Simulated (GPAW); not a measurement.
## Second-order optical response of AgI

Wanted: χ(2) of AgI below and across the gap. The cell comes from an older database entry, whose edges can differ from later determinations, mostly by under a per cent.

Method: DFT, PBE, plane-wave PAW (GPAW data sets), scalar-relativistic, independent-particle second-harmonic generation, in GPAW 26.7.0.

Most raw output is cut from this account.

The database entry behind the starting cell differs from later determinations by our own check (about 0.3 % short), so it need not match the best structure at ambient conditions.

## Step 1: Set-up

The structure is cubic, space group F-43m (No. 216). The conventional cell has a = 6.473 Å, b = 6.473 Å, c = 6.473 Å, α = 90.00°, β = 90.00°, γ = 90.00°. I has 4 Ag at 2.80 Å nearest. Nearest to Ag lie 4 I at 2.80 Å. Farther neighbours and most contacts between anions are not listed.

Structure file:

```
I Ag
1.0
     0.00000    3.23650    3.23650
     3.23650    0.00000    3.23650
     3.23650    3.23650    0.00000
I Ag
1 1
Direct
  0.75000 0.75000 0.75000
  0.00000 0.00000 0.00000
```

## Step 2: Ground state

First the ground state: is it a metal or has it a gap?

This step: DFT, PBE, plane-wave PAW (GPAW data sets), scalar-relativistic, ground state (GPAW 26.7.0).

The input, gs.py:

```python
from ase import Atoms
from ase.dft.bandgap import bandgap
from gpaw import GPAW, PW, FermiDirac

atoms = Atoms(['I', 'Ag'],
              cell=[[0.000000000000, 3.236500000000, 3.236500000000],
                    [3.236500000000, 0.000000000000, 3.236500000000],
                    [3.236500000000, 3.236500000000, 0.000000000000]],
              scaled_positions=[[0.750000000000, 0.750000000000, 0.750000000000],
                                [0.000000000000, 0.000000000000, 0.000000000000]],
              pbc=[True, True, True])
atoms.calc = GPAW(mode=PW(500), xc='PBE', kpts={'size': (6, 6, 6), 'gamma': True},
                  occupations=FermiDirac(0.05), maxiter=150, txt='gs.txt')
print('energy (eV)', atoms.get_potential_energy())
print('Fermi level (eV)', atoms.calc.get_fermi_level())
print('valence electrons', atoms.calc.get_number_of_electrons())
print('gap (eV)', bandgap(atoms.calc, output=None)[0])
print('direct gap (eV)', bandgap(atoms.calc, direct=True, output=None)[0])
atoms.calc.write('gs.gpw')
```

Started as:

```
$ OMP_NUM_THREADS=1 python gs.py
```

Elapsed: 6.3 s, on 1 thread of Intel Xeon Platinum 8488C (Sapphire Rapids), shared host; peak memory 0.15 GiB.

Numbers from this step:

- energy: -4.848 eV
- Fermi energy: 3.856 eV
- gap on the k-mesh: 1.337 eV
- direct gap on the mesh: 1.337 eV
- electrons: 24

There is a gap, 1.34 eV on this mesh (points off the mesh can give less).

## Step 3: Momentum matrix elements

First the matrix elements, on the mesh without point-group folding.

This step: DFT, PBE, plane-wave PAW (GPAW data sets), scalar-relativistic, bands at fixed density, momentum matrix elements (GPAW 26.7.0).

The input, nlo.py:

```python
from ase.dft.bandgap import bandgap
from gpaw import GPAW, FermiDirac
from gpaw.nlopt.matrixel import make_nlodata

calc = GPAW('gs.gpw').fixed_density(kpts={'size': (8, 8, 8), 'gamma': False}, nbands=28, convergence={'bands': 22},
                                    occupations=FermiDirac(0.001), symmetry={'point_group': False, 'time_reversal': True}, txt='nlo.txt')
print('gap (eV)', bandgap(calc, output=None)[0])
print('direct gap (eV)', bandgap(calc, direct=True, output=None)[0])
print('top band over the Fermi level (eV)', min(calc.get_eigenvalues(kpt=k)[21] for k in range(len(calc.get_ibz_k_points()))) - calc.get_fermi_level())
calc.write('nlo.gpw', mode='all')
make_nlodata('nlo.gpw', ni=0, nf=22).write('mml.npz')
```

Started as:

```
$ OMP_NUM_THREADS=1 python nlo.py
```

It took 97 s on 1 thread; peak memory 0.48 GiB.

Read-outs, printed or worked out from the files:

* direct gap on the mesh: 1.578 eV

## Step 4: Second-harmonic generation

χ(2) couples two photons to one and vanishes in a crystal with a centre of inversion.

This step: DFT, PBE, plane-wave PAW (GPAW data sets), scalar-relativistic, independent-particle second-harmonic generation (GPAW 26.7.0).

The input, shg.py:

```python
import numpy as np
from gpaw.mpi import world
from gpaw.nlopt.basic import NLOData
from gpaw.nlopt.shg import get_shg

nlodata = NLOData.load('mml.npz', comm=world)
w = np.linspace(0.05, 6, 121)
for pol in ['xyz']:
    x = get_shg(nlodata, freqs=w, eta=0.1, pol=pol, eshift=0.5, gauge='lg', out_name=f'shg_{pol}.npy')
    np.savetxt(f'shg_{pol}.txt', np.c_[w, x[1].real * 1e12, x[1].imag * 1e12], fmt='%.5g', header='eV, Re and Im chi(2) in pm/V')
```

Started as:

```
$ OMP_NUM_THREADS=1 python shg.py
```

Wall time 13 s (1 thread); peak memory 0.1 GiB.

Numbers from this step:

* largest chi(2) component at low energy: 15.42 pm/V
* largest chi(2) at a resonance: 165.6 pm/V

The |χ(2)(−2ω;ω,ω)|, xyz by pump photon energy:

| pump photon energy (eV) | \|χ(2)(−2ω;ω,ω)\|, xyz (pm/V) |
| --- | --- |
| 0.2 | 15.7 |
| 0.4 | 16.6 |
| 0.6 | 18.5 |
| 0.8 | 22.2 |
| 1.0 | 28.3 |
| 1.2 | 27.6 |
| 1.4 | 28.0 |
| 1.6 | 32.8 |
| 1.8 | 49.7 |
| 2.0 | 51.2 |
| 2.2 | 63.0 |
| 2.4 | 58.6 |
| 2.6 | 51.4 |
| 2.8 | 49.7 |
| 3.0 | 63.3 |
| 3.2 | 87.2 |
| 3.4 | 159 |
| 3.6 | 51.1 |
| 3.8 | 66.6 |
| 4.0 | 37.8 |
| 4.2 | 24.3 |
| 4.4 | 30.0 |
| 4.6 | 34.5 |
| 4.8 | 42.7 |
| 5.0 | 70.5 |
| 5.2 | 14.5 |
| 5.4 | 51.8 |
| 5.6 | 32.7 |
| 5.8 | 54.4 |
| 6.0 | 33.8 |

## Step 5: Summary of results

| Item | Value |
| --- | --- |
| largest chi(2) component at low energy (second-harmonic generation, xyz, scissors 0.5 eV) | 15.4 pm/V |

In words: The largest component at low energy is 15.4 pm/V with a scissors shift of 0.5 eV; the highest resonance of the components run reaches 166 pm/V on the program's fine grid, a height that hangs on mesh and broadening. Heights and fine structure depend on the k-mesh and the broadening typed. These are independent-particle sums without local fields or excitons; the scissors shift is typed, and χ(2) falls as the gap grows. Spin-orbit coupling is left out although heavy atoms are present. Second-order sums converge slowly in k, and this mesh is coarse, so single components can be off by a large factor. Besides steps told in other documents, this task had 2 runs with a known fault of program or setting; those not told in a step above aren't shown.

[Machine, clock and banner lines and Python warnings are left out of the logs.]

[Logs are printed without paths, hosts, clocks, repeated set-up lines and the standing remarks that a program may print on its own settings, such as how far it seeks lower states.]

[Hosts, paths, dates, database ids (printed as entryN), source tags and the programs' standing remarks are cut or masked in the printed files.]
